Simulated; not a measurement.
# Where H_N puts its levels in the gap of GaN (P6_3mc)

Charge states of H_N in GaN (P6_3mc), set against the band edges. Model: a cell of 72 host atoms with 1 N taken out and 1 H put in.

Calculated with an electronic-structure code; place-levels on HSE06 runs: charge-transition levels and formation energies with image-charge correction and potential alignment at the atomic sites; PAW set soft_1.

Experimental background.

“Studying electronic properties in GaN without electrical contacts using γ-γ vs e−-γ Perturbed Angular Correlations” (2019, pmc:6823545) quotes from earlier work for GaN, wurtzite (bulk crystal): band gap (direct gap at Gamma, earlier experiment) 3.503 ± 0.005 eV [Cited literature value; temperature and sample not stated].

### 1. The starting structure

The cell holds 72 atoms: 36 Ga, 35 N and 1 H. Its edges and angles: a = 9.550 Å, b = 9.550 Å, c = 10.368 Å, α = 90.0°, β = 90.0°, γ = 120.0°. It derives from GaN (space group P6_3mc). Nearest the centre at fractional (0.556, 0.444, 0.438): H35 at 0.00 Å, Ga58 at 1.95 Å, Ga26 at 1.95 Å, Ga34 at 1.95 Å, Ga33 at 1.95 Å, N32 at 3.18 Å, N64 at 3.18 Å, N28 at 3.18 Å.

As a file:

```xyz
72
Lattice="9.5498 0.0000 0.0000 -4.7749 8.2704 0.0000 0.0000 0.0000 10.3677" Properties=species:S:1:pos:R:3 pbc="T T T"
Ga    1.5916    0.9189    2.5873
Ga    0.0000    1.8379    5.1792
N     1.5916    0.9189    4.5405
N     0.0000    1.8379    1.9486
Ga    1.5916    0.9189    7.7711
Ga    0.0000    1.8379   10.3630
N     1.5916    0.9189    9.7243
N     0.0000    1.8379    7.1324
Ga    0.0000    3.6757    2.5873
Ga   -1.5916    4.5947    5.1792
N     0.0000    3.6757    4.5405
N    -1.5916    4.5947    1.9486
Ga    0.0000    3.6757    7.7711
Ga   -1.5916    4.5947   10.3630
N     0.0000    3.6757    9.7243
N    -1.5916    4.5947    7.1324
Ga   -1.5916    6.4325    2.5873
Ga   -3.1833    7.3515    5.1792
N    -1.5916    6.4325    4.5405
N    -3.1833    7.3515    1.9486
Ga   -1.5916    6.4325    7.7711
Ga   -3.1833    7.3515   10.3630
N    -1.5916    6.4325    9.7243
N    -3.1833    7.3515    7.1324
Ga    4.7749    0.9189    2.5873
Ga    3.1833    1.8379    5.1792
N     4.7749    0.9189    4.5405
N     3.1833    1.8379    1.9486
Ga    4.7749    0.9189    7.7711
Ga    3.1833    1.8379   10.3630
N     4.7749    0.9189    9.7243
N     3.1833    1.8379    7.1324
Ga    3.1833    3.6757    2.5873
Ga    1.5916    4.5947    5.1792
H     3.1833    3.6757    4.5405
N     1.5916    4.5947    1.9486
Ga    3.1833    3.6757    7.7711
Ga    1.5916    4.5947   10.3630
N     3.1833    3.6757    9.7243
N     1.5916    4.5947    7.1324
Ga    1.5916    6.4325    2.5873
Ga    0.0000    7.3515    5.1792
N     1.5916    6.4325    4.5405
N     0.0000    7.3515    1.9486
Ga    1.5916    6.4325    7.7711
Ga    0.0000    7.3515   10.3630
N     1.5916    6.4325    9.7243
N     0.0000    7.3515    7.1324
Ga    7.9582    0.9189    2.5873
Ga    6.3665    1.8379    5.1792
N     7.9582    0.9189    4.5405
N     6.3665    1.8379    1.9486
Ga    7.9582    0.9189    7.7711
Ga    6.3665    1.8379   10.3630
N     7.9582    0.9189    9.7243
N     6.3665    1.8379    7.1324
Ga    6.3665    3.6757    2.5873
Ga    4.7749    4.5947    5.1792
N     6.3665    3.6757    4.5405
N     4.7749    4.5947    1.9486
Ga    6.3665    3.6757    7.7711
Ga    4.7749    4.5947   10.3630
N     6.3665    3.6757    9.7243
N     4.7749    4.5947    7.1324
Ga    4.7749    6.4325    2.5873
Ga    3.1833    7.3515    5.1792
N     4.7749    6.4325    4.5405
N     3.1833    7.3515    1.9486
Ga    4.7749    6.4325    7.7711
Ga    3.1833    7.3515   10.3630
N     4.7749    6.4325    9.7243
N     3.1833    7.3515    7.1324
```

The host's dielectric constants go in as inputs: (5.83, 5.83, 6.02) for the electrons alone, (10.10, 10.10, 11.19) with the ions, computed on the host (DFPT, PBEsol).

The cell's shortest repeat is 9.5 Å.

### 2. The runs of each charge state

Levels follow from differences of total energies between charge states, each relaxed by itself.

Each atom starts 0.05 Å or so off its site in a random direction: a symmetric start keeps its symmetry, and would miss off-centre moves and Jahn–Teller distortions. Forces are taken at one point at (¼, ¼, ¼). The cell holds 1 electron more than the neutral one, with a uniform background that keeps it neutral on the whole. The electron count is odd, so at least one spin is unpaired; this run locks the moment at 1 μB.

One state's input; the others differ in charge, spin, start and seed, and in occupations where the table says so.

Input file qm1_M1.relax/input.yaml:

```yaml
crystal:
  lattice:
    - [3.18327261, 0.0, 0.0]
    - [-1.5916363, 2.75679494, 0.0]
    - [0.0, 0.0, 5.18383173]
  atoms:
    - { symbol: Ga, position: [0.666667, 0.333333, 0.499106] }
    - { symbol: Ga, position: [0.333333, 0.666667, 0.999106] }
    - { symbol: "N", position: [0.666667, 0.333333, 0.875894] }
    - { symbol: "N", position: [0.333333, 0.666667, 0.375894] }
  supercell: [3, 3, 2]
  defects: [{ substitution: { at: 34, symbol: H } }]
total_charge: -1
basis:
  ecutwfc: 500
  xc_grid: 2
hamiltonian:
  xc: r2scan
  pseudopotentials: { kind: paw, paw: { folder: soft_1 } }
kpoints:
  mp_grid: { grid: [1, 1, 1], shift: [0.25, 0.25, 0.25] }
magnetization:
  spin_polarized: true
  initial_magnetization: 1
  spin_locking: { lock_magnetization: hard }
scf:
  occupations: { method: fixed }
  max_iter: 60
output:
  forces: true
  charged_corrections:
    epsilon: [5.83, 5.83, 6.02]
    static_epsilon: [10.1, 10.1, 11.19]
    defect_position: [0.555556, 0.444444, 0.437947]
relax:
  f_tol: 0.02
  max_steps: 60
  random_displacement: { amplitude: 0.05, seed: 1446 }
checkpoint:
  write: "../qm1_M1.relax.run"
  compress: false
  write_wavefunctions: true
  write_every: 100000
```

On the command line:

```bash
$ dft run input.yaml --threads 32 --pin off --max-ram 84787MiB --backend cuda --events-out ev --progress --plain --runs-dir out --max-vram 78GiB
```

Exact exchange opens the gap and lessens the self-interaction that spreads bound carriers; this run is a single point that starts from the saved hybrid relaxation.

The run of this state that the levels use, under HSE06:

Input file qm1_M1.hyb/input.yaml:

```yaml
crystal:
  checkpoint: "../qm1_M1.hrelax.run"
  host: checkpoint
total_charge: -1
basis:
  ecutwfc: 420
  xc_grid: 2
hamiltonian:
  xc: hse06
  pseudopotentials: { kind: paw, paw: { folder: soft_1 } }
kpoints:
  mp_grid: { grid: [1, 1, 1], shift: [0.25, 0.25, 0.25] }
magnetization:
  spin_polarized: true
  initial_magnetization: 1
  spin_locking: { lock_magnetization: hard }
scf:
  occupations: { method: fixed }
  max_iter: 60
output:
  forces: true
  charged_corrections:
    epsilon: [5.83, 5.83, 6.02]
    static_epsilon: [10.1, 10.1, 11.19]
    defect_position: [0.555556, 0.444444, 0.437947]
  eigenvalues: true
  eigenstates: { localisation: true }
  efg: {}
checkpoint:
  read: "../qm1_M1.hrelax.run"
  write: "../qm1_M1.hyb.run"
  compress: false
  write_wavefunctions: false
  write_every: 100000
```

Relaxations under r2SCAN at one point at (¼, ¼, ¼); times on 1 × NVIDIA GB200 with 32 threads of Arm Neoverse V2, shared host:

| charge | moment (μB) | occupations | outcome | steps | largest displacement against the far atoms (Å) | time |
| --- | --- | --- | --- | --- | --- | --- |
| −1 | 1 | fixed | converged | 14 | 1.02 | 20 s |
| 0 | 0 | fixed | converged | 12 | 1.16 | 11 s |
| +1 | 1 | fixed | converged | 11 | 0.66 | 15 s |
| +2 | 0 | fixed | converged | 9 | 0.33 | 8.5 s |
| +3 | 1 | fixed | converged | 10 | 0.31 | 14 s |

Relaxations under HSE06 at one point at (¼, ¼, ¼); times on 1 × NVIDIA GB200 with 32 threads of Arm Neoverse V2, shared host:

| charge | moment (μB) | occupations | outcome | steps | largest displacement against the far atoms (Å) | time |
| --- | --- | --- | --- | --- | --- | --- |
| −1 | 1 | fixed | converged | 3 | 1.01 | 31 s |
| 0 | 0 | fixed | converged | 2 | 1.17 | 15 s |
| +1 | 1 | fixed | converged | 3 | 0.66 | 29 s |
| +2 | 0 | fixed | converged | 3 | 0.34 | 16 s |
| +3 | 1 | fixed | converged | 3 | 0.31 | 36 s |

Single points under HSE06 at one point at (¼, ¼, ¼); times on 1 × NVIDIA GB200 with 32 threads of Arm Neoverse V2, shared host:

| charge | moment (μB) | occupations | outcome | time |
| --- | --- | --- | --- | --- |
| −1 | 1 | fixed | converged | 17 s |
| 0 | 0 | fixed | converged | 6.4 s |
| +1 | 1 | fixed | converged | 17 s |
| +2 | 0 | fixed | converged | 7.3 s |
| +3 | 1 | fixed | converged | 19 s |

Distances (Å) from H35 to the nearest atoms after relaxation with HSE06:

| charge | moment (μB) | 1. | 2. | 3. | 4. | 5. | 6. |
| --- | --- | --- | --- | --- | --- | --- | --- |
| −1 | 1 | Ga 1.66 | Ga 1.71 | Ga 2.33 | N 2.43 | N 2.53 | Ga 2.70 |
| 0 | 0 | Ga 1.64 | Ga 1.71 | N 2.51 | N 2.55 | N 2.59 | N 2.61 |
| +1 | 1 | Ga 1.76 | Ga 1.81 | Ga 2.43 | Ga 2.56 | N 2.67 | N 2.73 |
| +2 | 0 | Ga 1.96 | Ga 2.10 | Ga 2.22 | Ga 2.44 | N 3.01 | N 3.06 |
| +3 | 1 | Ga 1.96 | Ga 2.14 | Ga 2.20 | Ga 2.40 | N 3.01 | N 3.08 |

### 3. Levels against the band edges, r2SCAN

r2SCAN is run to see how far the result rests on the functional, though not on the errors that semilocal functionals share; the sampling changes too, to a 2×2×2 shifted mesh, so differences hold both changes.

Input file qm1_M1.semi/input.yaml:

```yaml
crystal:
  checkpoint: "../qm1_M1.relax.run"
  host: checkpoint
total_charge: -1
basis:
  ecutwfc: 500
  xc_grid: 2
hamiltonian:
  xc: r2scan
  pseudopotentials: { kind: paw, paw: { folder: soft_1 } }
kpoints:
  mp_grid: { grid: [2, 2, 2], shift: [0.5, 0.5, 0.5] }
magnetization:
  spin_polarized: true
  initial_magnetization: 1
  spin_locking: { lock_magnetization: hard }
scf:
  occupations: { method: fixed }
  max_iter: 60
output:
  forces: true
  charged_corrections:
    epsilon: [5.83, 5.83, 6.02]
    static_epsilon: [10.1, 10.1, 11.19]
    defect_position: [0.555556, 0.444444, 0.437947]
  eigenvalues: true
  eigenstates: { localisation: true }
  efg: {}
checkpoint:
  read: "../qm1_M1.relax.run"
  write: "../qm1_M1.semi.run"
  compress: false
  write_wavefunctions: false
  write_every: 100000
```

Elapsed: 8.7 s, on 1 × NVIDIA GB200 with 32 threads of Arm Neoverse V2, shared host; peak memory 2.6 GiB; 2 min of CPU time.

Input file levels.semi.yaml:

```yaml
host:
  run: host.semi.run
states: [qm1_M1.semi.run, q0.semi.run, qp1_M1.semi.run, qp2.semi.run, qp3_M1.semi.run]
geometry_from:
  qm1_M1.semi.run: qm1_M1.relax.run
  q0.semi.run: q0.relax.run
  qp1_M1.semi.run: qp1_M1.relax.run
  qp2.semi.run: qp2.relax.run
  qp3_M1.semi.run: qp3_M1.relax.run
  host.semi.run: host.relax.run
chemical_potentials:
  "N":
    energy: -384.814403
    dataset: "<sha256 of the dataset>"
  H:
    energy: -15.945394
    dataset: "<sha256 of the dataset>"
```

On the command line:

```bash
$ dft place-levels levels.semi.yaml -- --threads 32 --pin off --max-ram 84787MiB --backend cuda --max-vram 78GiB
```

Numbers of over 12 decimals in the logs are rounded to 6 here.

Log:

```text
(+3/+2) 0.007 eV beneath the valence edge (-0.810 eV without the band-filling correction), in the valence band
(+2/+1) 1.857 eV above the valence edge, 0.495 eV under the conduction edge; not on the lower envelope
(+1/0) 1.492 eV above the valence edge, 0.860 eV under the conduction edge; not on the lower envelope
(0/-1) 2.900 eV above the valence edge (+3.195 eV without the band-filling correction), in the conduction band
(+2/0) 1.674 eV above the valence edge, 0.677 eV under the conduction edge: charges between them are lowest nowhere
formation energy of charge +3: +1.016 eV with the Fermi level at the valence edge
formation energy of charge +2: +1.009 eV with the Fermi level at the valence edge
formation energy of charge +1: +2.866 eV with the Fermi level at the valence edge
formation energy of charge 0: +4.358 eV with the Fermi level at the valence edge
formation energy of charge -1: +7.258 eV with the Fermi level at the valence edge
  edges by r2scan, gap 2.352 eV; the host is sampled to repeats of 19.10 Å
[... the lines on each state left out ...]
```

Elapsed: 0.3 s, on 32 threads.

Under r2SCAN the gap is 2.35 eV, (+3/+2) -0.01 (outside the gap) (with band filling), (+2/+1) 1.86, (+1/0) 1.49, (0/−1) 2.90 (outside the gap) (with band filling) eV; the steps are inverted, so the lowest state changes at (+2/0) 1.67 eV.

[end of part 1 of 2]

[Logs are printed without paths, hosts, clocks, repeated set-up lines and the standing remarks that a program may print on its own settings, such as how far it seeks lower states.]

[Hosts, paths, dates, database ids (printed as entryN), source tags and the programs' standing remarks are cut or masked in the printed files.]

[Where a table of states has a column of steps, it counts the stored structures, which are thinned; the runs took as many ionic steps or more.]

[A defect's name tells the site on which it was built; relaxed atoms can leave that site.]

[For some hosts the program warned that the k-mesh of the response run may be too coarse for force constants and the static dielectric constant; such warnings are not shown here.]
